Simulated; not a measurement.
Entries from a set of simulations; values are calculated unless marked as measured.

```cif
data_alv2c
_symmetry_space_group_name_H-M 'P6_3/mmc'
_symmetry_Int_Tables_number 194
_cell_length_a 2.9045
_cell_length_b 2.9045
_cell_length_c 13.1338
_cell_angle_alpha 90.000
_cell_angle_beta 90.000
_cell_angle_gamma 120.000
_cell_volume 95.95
loop_
_atom_site_label
_atom_site_type_symbol
_atom_site_symmetry_multiplicity
_atom_site_Wyckoff_symbol
_atom_site_fract_x
_atom_site_fract_y
_atom_site_fract_z
_atom_site_occupancy
Al1 Al 2 c 0.33333 0.66667 0.25000 1
V1 V 4 f 0.33333 0.66667 0.58535 1
C1 C 2 a 0.00000 0.00000 0.00000 1
_calc_subject 'Tc of AlV2C (P6_3/mmc) from its phonons'
_calc_method 'DFT PBE, scalar-relativistic, plane waves, PAW; PAW set soft_1'
_calc_program 'unnamed code'
_calc_settings_of_one_run 'cutoff 420 eV, 12×12×3 k-mesh, Methfessel-Paxton occupations, smearing width 0.2 eV, 24×24×8 scattering mesh, 6×6×1 q-mesh, PAW set soft 1'
_calc_cost '6 runs, 7.5 min in all on 1 × NVIDIA GB200 with 16 threads of Arm Neoverse V2, shared host (the runs of this entry)'
_calc_notes 'This run has no spin polarisation, although V can carry a moment. The q mesh has one point along an axis, so branches along it are rough. The resistivity is not converged: the component that moves most changes by 11 % between the two finest meshes at 300 K. The run’s transport test calls it not converged in the mesh; ρ(300 K) moves by 11 % in the component that moves most. μ* is a typed number, phonons are harmonic, and spin fluctuations are left out; at μ* = 0.13 McMillan’s formula turns 1 % in λ into about 20 % in Tc.'
_calc_meshes 'q 6×6×1, k 12×12×3, scattering 24×24×8'
_calc_coupling_constant_lambda '0.277'
_calc_log_mean_phonon_energy_omega_log '33.7 meV'
_calc_allen_dynes_tc_at_mu_star_0p1 '0.08 K'
_calc_allen_dynes_tc_at_mu_star_0p13 '0.00762 K'
```

[Logs are printed without paths, hosts, clocks, repeated set-up lines and the standing remarks that a program may print on its own settings, such as how far it seeks lower states.]

[Hosts, paths, dates, database ids (printed as entryN), source tags and the programs' standing remarks are cut or masked in the printed files.]
